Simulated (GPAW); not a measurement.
# Nb2N (P-3m1): the Nb L₃ absorption edge, part 2 of 3

What does one-electron theory with a core hole give for the Nb L₃ edge of Nb2N (P-3m1)?

GPAW 26.7.0; X-ray absorption from dipole matrix elements to empty bands, plane-wave PAW LDA.

So far. Step 2 (Ground state of the crystal): The mesh shows no gap, so the system is treated as a metal and the core electron is put at the Fermi level (neutral cell). Step 3 (Spectrum without a core hole, Nb atom 1): Main maxima below 30 eV (height): 2.8 eV (2.98), 12.8 eV (0.62), 20.8 eV (0.52) and 27.6 eV (0.54). At an L edge the dipole rule selects empty d (and weakly s) states on the absorber, and the strong line at the onset measures the empty part of its d band.

### Step 5. Spectrum with XCH, Nb atom 1

The holes are 7.3 Å apart. In GPAW the data set carries the hole's charge, so charge=0 means a charged cell and charge=-1 a neutral one. The excited electron is kept in the cell, where it fills the lowest empty states and screens the hole. After the field has converged, empty bands are computed with the density fixed and the dipole matrix elements are summed.

The input, xas.py:

```python
import numpy as np
from ase import Atoms
from ase.parallel import parprint, paropen
from gpaw import GPAW, PW, FermiDirac, Mixer, MixerDif, setup_paths
from gpaw.test import gen
setup_paths.insert(0, '.')
gen('Nb', name='fch2p', xcname='LDA', corehole=(2, 1, 1), write_xml=True)
from gpaw.mpi import world
world.barrier()

atoms = Atoms('Nb16N8',
    cell=[[-4.73613009, -2.73440598, -4.856693],
     [4.73613009, 2.73440598, -4.856693],
     [3.15742006, -5.46881197, -4.856693]],
    scaled_positions=[[0.66787667, 0.83454333, 0.75],
     [0.16787667, 0.33454333, 0.75],
     [0.91787667, 0.08454333, 0.25],
     [0.79287667, 0.45954333, 0],
     [0.29287667, 0.95954333, 0],
     [0.41787667, 0.58454333, 0.25],
     [0.04287667, 0.70954333, 0.5],
     [0.54287667, 0.20954333, 0.5],
     [0.70712333, 0.04045667, 0],
     [0.20712333, 0.54045667, 0],
     [0.95712333, 0.29045667, 0.5],
     [0.83212333, 0.66545667, 0.25],
     [0.33212333, 0.16545667, 0.25],
     [0.45712333, 0.79045667, 0.5],
     [0.08212333, 0.91545667, 0.75],
     [0.58212333, 0.41545667, 0.75],
     [0.75, 0.75, 0],
     [0.25, 0.25, 0],
     [0, 0, 0.5],
     [0.875, 0.375, 0.25],
     [0.375, 0.875, 0.25],
     [0.5, 0.5, 0.5],
     [0.125, 0.625, 0.75],
     [0.625, 0.125, 0.75]],
    pbc=True)
atoms.calc = calc = GPAW(legacy_gpaw=True, mode=PW(500), xc='LDA', setups={0: 'fch2p'},
    kpts={'size': (3, 3, 3), 'gamma': True}, occupations=FermiDirac(0.1),
    charge=-1, mixer=Mixer(0.1, 5, 50), maxiter=150,
    convergence={'density': 0.0001}, txt='scf.txt')
energy = atoms.get_potential_energy() + calc.get_reference_energy()
ef = calc.get_fermi_level()
out = dict(energy=energy, fermi=ef, forces=atoms.get_forces().tolist())
parprint(f'all-electron energy {energy:.4f} eV, Fermi level {ef:.4f} eV')
ev = np.array([[calc.get_eigenvalues(k, s) for k in range(len(calc.get_ibz_k_points()))] for s in range(calc.get_number_of_spins())])
out['homo'], out['lumo'], out['counts'] = ev[ev < ef].max(), ev[ev > ef].min(), sorted(set((ev < ef).sum((0, 2)).tolist()))
out['filled'] = (ev[:, 0] < ef).sum(1).tolist()

from ase.units import Ha
from gpaw.xas import dipole_matrix_elements
nb = int(calc.get_number_of_electrons() / 2) + 282
top, nb = nb, nb + 8 + nb // 12
nscf = calc.fixed_density(kpts={'size': (3, 3, 3), 'gamma': True}, nbands=nb,
    convergence={'bands': top, 'eigenstates': 1e-5}, maxiter=60, txt='nscf.txt')
cell = atoms.cell.array
ops = [cell.T @ U.T @ np.linalg.inv(cell.T) for U in nscf.wfs.kd.symmetry.op_scc]
E = np.arange(-6, 34, 0.1)
fwhm = np.interp(E, [4, 25], [1.66, 3.5])
Y, X, zero, highest = 0, 0, 1e9, 1e9
for spin in range(nscf.get_number_of_spins()):
    wfs = nscf.wfs
    A = dipole_matrix_elements(wfs.setups[0])
    eps = np.zeros((wfs.kd.nibzkpts, nb))
    d = np.zeros((3, A.shape[1], wfs.kd.nibzkpts, nb), complex)
    for kpt in wfs.kpt_u:
        if kpt.s == spin and 0 in kpt.P_ani:
            eps[kpt.k] = kpt.eps_n * Ha
            d[:, :, kpt.k] = (kpt.weight * wfs.nspins / 2) ** 0.5 * np.inner(A, kpt.P_ani[0])
    world.sum(eps)
    world.sum(d)
    T = np.einsum('amkn,bmkn->abkn', d, d.conj()).real
    T = sum(np.einsum('ai,ijkn,bj->abkn', R, T, R) for R in ops) / len(ops)
    empty = eps > ef
    zero, highest = min(zero, eps[empty].min()), min(highest, eps[:, top - 1].min())
    lines = [(eps, T, empty)] if spin == 0 else lines + [(eps, T, empty)]
for eps, T, empty in lines:
    f = np.einsum('aakn->akn', T).reshape(3, -1)
    x = eps.ravel() - zero
    w = np.interp(x, E, fwhm) / 2.35482
    g = np.exp(-0.5 * ((E[:, None] - x) / w) ** 2) / (w * (2 * np.pi) ** 0.5)
    Y = Y + (f * empty.ravel()) @ g.T
    X = X + (f * ~empty.ravel()) @ g.T
out.update(E=E.round(2).tolist(), xas=Y.tolist(), xes=X.tolist(), zero=zero, valid=highest - zero, nk=len(eps), nb=nb)
for i in range(0, len(E), 10):
    parprint(f'{E[i]:7.2f}', *(f'{v:10.3e}' for v in Y[:, i]))
import json
with paropen('out.json', 'w') as f:
    json.dump(out, f)
```

The run is started by

```bash
$ OMP_NUM_THREADS=1 mpirun -n 4 gpaw python xas.py
```

Numbers of over 12 decimals in the logs are rounded to 6 here.

What it wrote:

```text
Input parameters:
  charge: -1
  convergence: {density: 0.0001}
  kpts: {gamma: True,
         size: (3, 3, 3)}
  maxiter: 150
  mixer: {backend: pulay,
          beta: 0.1,
          method: separate,
          nmaxold: 5,
          weight: 50}
  mode: {ecut: 500.0,
         name: pw}
  occupations: {fixmagmom: False,
                name: fermi-dirac,
                width: 0.1}
  setups: {0: fch2p}

Initialize ...

[... PAW data sets ...]

Reference energy: -1670096.808657  # eV

Spin-paired calculation

[... convergence settings ...]
Symmetries present (total): 1
  [... symmetry matrices ...]

27 k-points: 3 x 3 x 3 Monkhorst-Pack grid
14 k-points in the irreducible part of the Brillouin zone
       k-points in crystal coordinates                weights
   0:     0.00000000    0.00000000    0.00000000          1/27
   1:     0.00000000    0.00000000    0.33333333          2/27
   2:     0.00000000    0.33333333   -0.33333333          2/27
   3:     0.00000000    0.33333333    0.00000000          2/27
   4:     0.00000000    0.33333333    0.33333333          2/27
   5:     0.33333333   -0.33333333   -0.33333333          2/27
   6:     0.33333333   -0.33333333    0.00000000          2/27
   7:     0.33333333   -0.33333333    0.33333333          2/27
   8:     0.33333333    0.00000000   -0.33333333          2/27
   9:     0.33333333    0.00000000    0.00000000          2/27
          ...
  13:     0.33333333    0.33333333    0.33333333          2/27

Wave functions: Plane wave expansion
  Cutoff energy: 500.000 eV
  Number of coefficients (min, max): 8474, 8529
  Pulay-stress correction: 0.000000 eV/Ang^3 (de/decut=0.000000)
  Using FFTW library
  Wavefunction extrapolation:
    Improved wavefunction reuse through dual PAW basis

Occupation numbers: Fermi-Dirac:
  width: 0.1000  # eV

Eigensolver
   Davidson(niter=2)

Densities:
  Coarse grid: 40*40*42 grid
  Fine grid: 80*80*84 grid
  Total Charge: 0.000000

Density mixing:
  Method: separate
  Backend: pulay
  Linear mixing parameter: 0.1
  old densities: 5
  Width of damping distribution: 1.1
  Damping of long wavelength oscillations: 50

[... Hamiltonian set-up ...]
Number of atoms: 24
Number of atomic orbitals: 240
Number of bands in calculation: 154
Number of valence electrons: 249
Bands to converge: occupied

... initialized

Initializing position-dependent things.

Density initialized from atomic densities
Creating initial wave functions:
  154 bands from LCAO basis set

                  N
                    N  Nb
         Nb      Nb
                           Nb

              Nb      Nb     Nb
        Nb      NbN     NbN
             N      N       N
                 Nb      Nb      Nb
               N
            Nb     Nb

                        Nb

Atomic positions and initial magnetic moments

Positions:
   0 Nb     3.157420   -3.645875  -10.939312    ( 0.0000,  0.0000,  0.0000)
   1 Nb     3.157420   -3.645875   -6.082619    ( 0.0000,  0.0000,  0.0000)
   2 Nb    -3.157420   -3.645875   -6.082619    ( 0.0000,  0.0000,  0.0000)
   3 Nb    -1.578710   -0.911469   -6.082619    ( 0.0000,  0.0000,  0.0000)
   4 Nb     3.157420    1.822937   -6.082619    ( 0.0000,  0.0000,  0.0000)
   5 Nb     1.578710   -0.911469   -6.082619    ( 0.0000,  0.0000,  0.0000)
   6 Nb     4.736130   -0.911469   -6.082619    ( 0.0000,  0.0000,  0.0000)
[...]
21 N      1.578710   -2.734406   -7.285039    ( 0.0000,  0.0000,  0.0000)
  22 N      4.736130   -2.734406   -7.285039    ( 0.0000,  0.0000,  0.0000)
  23 N      0.000000   -5.468812   -7.285039    ( 0.0000,  0.0000,  0.0000)

Unit cell:
           periodic     x           y           z      points  spacing
  1. axis:    yes   -4.736130   -2.734406   -4.856693    40     0.1574
  2. axis:    yes    4.736130    2.734406   -4.856693    40     0.1574
  3. axis:    yes    3.157420   -5.468812   -4.856693    42     0.1504

  Lengths:   7.314053   7.314053   7.966472
  Angles:   66.120431  66.120431  96.785302

Effective grid spacing dv^(1/3) = 0.1709

iter:   1  -320.669514
iter:   2  -296.710475   -0.36  -0.95
iter:   3  -288.212294   -0.53  -1.10
iter:   4  -283.848692   -0.45  -1.23
iter:   5  -282.865047   -1.32  -1.43
iter:   6  -282.643549   -1.63  -1.63
iter:   7  -282.601676   -1.65  -1.90
iter:   8  -282.527834c  -2.72  -2.06
iter:   9  -282.519620c  -2.79  -2.35
iter:  10  -282.502373c  -3.39  -2.48
iter:  11  -282.497349c  -3.21  -2.70
iter:  12  -282.496223c  -4.11  -3.13
iter:  13  -282.495728c  -4.62  -3.15
iter:  14  -282.495560c  -4.90  -3.34
iter:  15  -282.495496c  -5.60  -3.66
iter:  16  -282.495478c  -5.76  -3.88
iter:  17  -282.495502c  -6.22  -4.02c
iter:  18  -282.495487c  -6.69  -4.09c
iter:  19  -282.495485c  -7.10  -4.33c
iter:  20  -282.495486c  -7.60c -4.47c

Converged after 20 iterations.

Dipole moment: (-0.284327, 0.014501, 0.335952) |e|*Ang

Energy contributions relative to reference atoms: (reference = -1670096.808657)

Kinetic:        -31.591758
Potential:      -64.427138
External:        +0.000000
XC:            -183.738877
Entropy (-ST):   -0.375247
Local:           -2.550090
SIC:             +0.000000
--------------------------
Free energy:   -282.683109
Extrapolated:  -282.495486

Showing only first 2 kpts
 Kpt  Band  Eigenvalues  Occupancy
  0   122     11.50052    1.93013
  0   123     11.52721    1.90972
  0   124     11.54418    1.89391
  0   125     11.84299    0.94705

  1   122     11.63929    1.74671
  1   123     11.82432    1.04034
  1   124     11.83693    0.97729
[...]
Fermi level: 11.83239

No gap
No difference between direct/indirect transitions

Forces in eV/Ang:
  0 Nb    0.03369    0.01946   -1.09424
  1 Nb   -0.01359   -0.00783   -0.77835
  2 Nb    0.07851   -0.21450   -0.78198
  3 Nb    0.13915    0.22969   -0.74545
  4 Nb   -0.21995    0.05837   -0.74655
  5 Nb   -0.14652    0.17527   -0.78198
  6 Nb    0.26848    0.00569   -0.74545
[...]
21 N    -0.05904    0.02894    0.03560
 22 N     0.06240    0.03603    0.04293
 23 N     0.13408    0.07741    0.03118
Scalar-relativistic atomic LDA calculation for Nb (Niobium, Z=41)
Core hole in 2p state (2p occupation: 5.0)
750 radial gridpoints.
|------------------------------------------------|
|------------------------------------------------|
[... the atom generator's iteration count ...]

Energy contributions:
-------------------------
Kinetic:    +3834.748625
XC:          -110.463744
Potential:  -7450.550869
-------------------------
Total:      -3726.265988

state      eigenvalue         ekin         rmax
-----------------------------------------------
1s^2.0 :  -695.509026   875.489633        0.024
2s^2.0 :   -99.981726   179.335408        0.133
2p^5.0 :   -90.163761   173.145054        0.106
3s^2.0 :   -17.404259    47.824774        0.391
3p^6.0 :   -14.083798    44.572625        0.382
3d^10.0:    -8.600976    40.072350        0.322
4s^2.0 :    -2.669033    10.970190        0.999
4p^6.0 :    -1.758002     8.941794        1.076
4d^4.0 :    -0.486098     4.604147        1.348
5s^1.0 :    -0.406661     1.556746        2.750
5p^0.0 :    -0.251872     1.010601        3.376
-----------------------------------------------
(units: Bohr and Hartree)

Generating PAW setup
Kinetic energy of the core from tauc = 3809.567200001265
Cutoffs:
rc(s)=2.500
rc(p)=2.500
rc(d)=2.350
rc(vbar)=2.410
rc(comp)=2.400
rc(nct)=2.500

Kinetic energy of the core states: 3739.184151
Charge: 1.0
Core electrons: 27.0
Valence electrons: 13.0
Pseudo-core charge: 0.000259
Shape function alpha=1.736
Pseudo-electron charge 6.179870
state    eigenvalue         norm
--------------------------------
4s(2) :    -2.669033     0.376689
5s(1) :    -0.406661     0.988049
4p(6) :    -1.758002     0.308854
5p(0) :    -0.251872     0.970220
4d(4) :    -0.486098     0.646265
*d    :     0.513902
--------------------------------

Diagonalizing with gridspacing h=0.050

state   all-electron     PAW
-------------------------------
4s:      -2.669033    -2.669484
4p:      -1.758002    -1.758878
4d:      -0.486098    -0.486625
*f:                   -0.027948
-------------------------------
all-electron energy -1670379.3041 eV, Fermi level 11.8324 eV
[...]
31.00  6.460e-06  6.455e-06  6.267e-06
  32.00  6.344e-06  6.348e-06  6.379e-06
  33.00  6.719e-06  6.733e-06  7.099e-06
```

Elapsed: 16 min, on 4 MPI ranks of Arm Neoverse V2, shared host; peak memory 1.1 GiB; 63 min of CPU time.

The Nb L₃ spectrum, Nb atom 1, excited-electron core hole (neutral cell) (energy from the lowest empty level; intensity scaled to a mean of 1 over the first 20 eV; polarised curves are means over the symmetry-equivalent atoms):

| E (eV) | isotropic | ε ⊥ c | ε ∥ c |
| --- | --- | --- | --- |
| -2.0 | 0.01 | 0.01 | 0.01 |
| -1.0 | 0.21 | 0.21 | 0.20 |
| 0.0 | 1.55 | 1.58 | 1.48 |
| 1.0 | 3.27 | 3.33 | 3.15 |
| 2.0 | 3.30 | 3.31 | 3.28 |
| 3.0 | 2.71 | 2.70 | 2.75 |
| 4.0 | 1.81 | 1.82 | 1.78 |
| 5.0 | 1.01 | 1.01 | 1.00 |
| 6.0 | 0.53 | 0.51 | 0.57 |
| 7.0 | 0.40 | 0.39 | 0.42 |
| 8.0 | 0.42 | 0.41 | 0.43 |
| 9.0 | 0.38 | 0.38 | 0.39 |
| 10.0 | 0.42 | 0.43 | 0.41 |
| 11.0 | 0.54 | 0.56 | 0.49 |
| 12.0 | 0.60 | 0.63 | 0.55 |
| 13.0 | 0.60 | 0.60 | 0.61 |
| 14.0 | 0.56 | 0.53 | 0.62 |
| 15.0 | 0.49 | 0.45 | 0.55 |
| 16.0 | 0.44 | 0.42 | 0.47 |
| 17.0 | 0.43 | 0.42 | 0.44 |
| 18.0 | 0.44 | 0.44 | 0.45 |
| 19.0 | 0.48 | 0.49 | 0.47 |
| 20.0 | 0.51 | 0.52 | 0.48 |
| 21.0 | 0.51 | 0.51 | 0.50 |
| 22.0 | 0.51 | 0.50 | 0.52 |
| 23.0 | 0.50 | 0.49 | 0.52 |
| 24.0 | 0.48 | 0.47 | 0.50 |
| 25.0 | 0.48 | 0.48 | 0.49 |
| 26.0 | 0.51 | 0.52 | 0.50 |
| 27.0 | 0.54 | 0.56 | 0.51 |
| 28.0 | 0.54 | 0.56 | 0.50 |
| 29.0 | 0.49 | 0.50 | 0.45 |
| 30.0 | 0.42 | 0.43 | 0.40 |
| 31.0 | 0.38 | 0.38 | 0.37 |
| 32.0 | 0.38 | 0.38 | 0.38 |

Main maxima below 30 eV (height): 1.4 eV (3.46), 12.4 eV (0.61) and 27.4 eV (0.55). 

### Step 6. Reference energy of the supercell

The cell and mesh change for the next run, so it gets a reference energy of its own.

The input, scf.py:

```python
import numpy as np
from ase import Atoms
from ase.parallel import parprint, paropen
from gpaw import GPAW, PW, FermiDirac, Mixer, MixerDif, setup_paths
from gpaw.test import gen
setup_paths.insert(0, '.')
gen('Nb', name='nch2p', xcname='LDA', corehole=(2, 1, 0), write_xml=True)
from gpaw.mpi import world
world.barrier()

atoms = Atoms('Nb4N2',
    cell=[[1.57871003, -2.73440598, 0],
     [-1.57871003, -2.73440598, 0],
     [0, 0, -9.713386]],
    scaled_positions=[[0.66666667, 0.66666667, 0.62621],
     [0.66666667, 0.66666667, 0.12621],
     [0.33333333, 0.33333333, 0.87379],
     [0.33333333, 0.33333333, 0.37379],
     [0, 0, 0.75],
     [0, 0, 0.25]],
    pbc=True)
atoms.calc = calc = GPAW(legacy_gpaw=True, mode=PW(500), xc='LDA', setups={0: 'nch2p'},
    kpts={'size': (6, 6, 2), 'gamma': True}, occupations=FermiDirac(0.1),
    charge=0, mixer=Mixer(0.1, 5, 50), maxiter=150,
    convergence={'density': 0.0001}, txt='scf.txt')
energy = atoms.get_potential_energy() + calc.get_reference_energy()
ef = calc.get_fermi_level()
out = dict(energy=energy, fermi=ef, forces=atoms.get_forces().tolist())
parprint(f'all-electron energy {energy:.4f} eV, Fermi level {ef:.4f} eV')
ev = np.array([[calc.get_eigenvalues(k, s) for k in range(len(calc.get_ibz_k_points()))] for s in range(calc.get_number_of_spins())])
out['homo'], out['lumo'], out['counts'] = ev[ev < ef].max(), ev[ev > ef].min(), sorted(set((ev < ef).sum((0, 2)).tolist()))
out['filled'] = (ev[:, 0] < ef).sum(1).tolist()
import json
with paropen('out.json', 'w') as f:
    json.dump(out, f)
```

The run is started by

```bash
$ OMP_NUM_THREADS=1 mpirun -n 4 gpaw python scf.py
```

What it wrote:

```text
Input parameters:
  convergence: {density: 0.0001}
  kpts: {gamma: True,
         size: (6, 6, 2)}
  maxiter: 150
  mixer: {backend: pulay,
          beta: 0.1,
          method: separate,
          nmaxold: 5,
          weight: 50}
  mode: {ecut: 500.0,
         name: pw}
  occupations: {fixmagmom: False,
                name: fermi-dirac,
                width: 0.1}
  setups: {0: nch2p}

Initialize ...

[...]
5s(1) :    -0.154075     0.979287
4p(6) :    -1.272113     0.378028
5p(0) :    -0.044881     0.981254
4d(4) :    -0.117890     0.772277
*d    :     0.882110
--------------------------------

Diagonalizing with gridspacing h=0.050

state   all-electron     PAW
-------------------------------
4s:      -2.147256    -2.147715
4p:      -1.272113    -1.273042
4d:      -0.117890    -0.118306
*f:                    0.064407
-------------------------------
all-electron energy -418192.5591 eV, Fermi level 11.9448 eV
[key lines of the parts left out:]
Converged after 17 iterations.
Dipole moment: (-0.000000, -0.000000, 0.000005) |e|*Ang
Free energy:    -68.733320
Fermi level: 11.94477
```

Run time: 20 s. Hardware: 4 MPI ranks; peak memory 0.23 GiB.

[end of part 2 of 3]

[Banner, clock and machine lines of the logs are left out without a mark of their own.]

[Logs are printed without paths, hosts, clocks, repeated set-up lines and the standing remarks that a program may print on its own settings, such as how far it seeks lower states.]

[Hosts, paths, dates, database ids (printed as entryN), source tags and the programs' standing remarks are cut or masked in the printed files.]

[Lists of maxima count a maximum above −3 eV only where it reaches 4 % of the highest in the window and stands out from its surroundings by 2 % of it (1.5 % where it reaches 55 %); shoulders and weaker maxima are passed over, and of the rest the first, up to two pre-edge ones and the few strongest are named.]
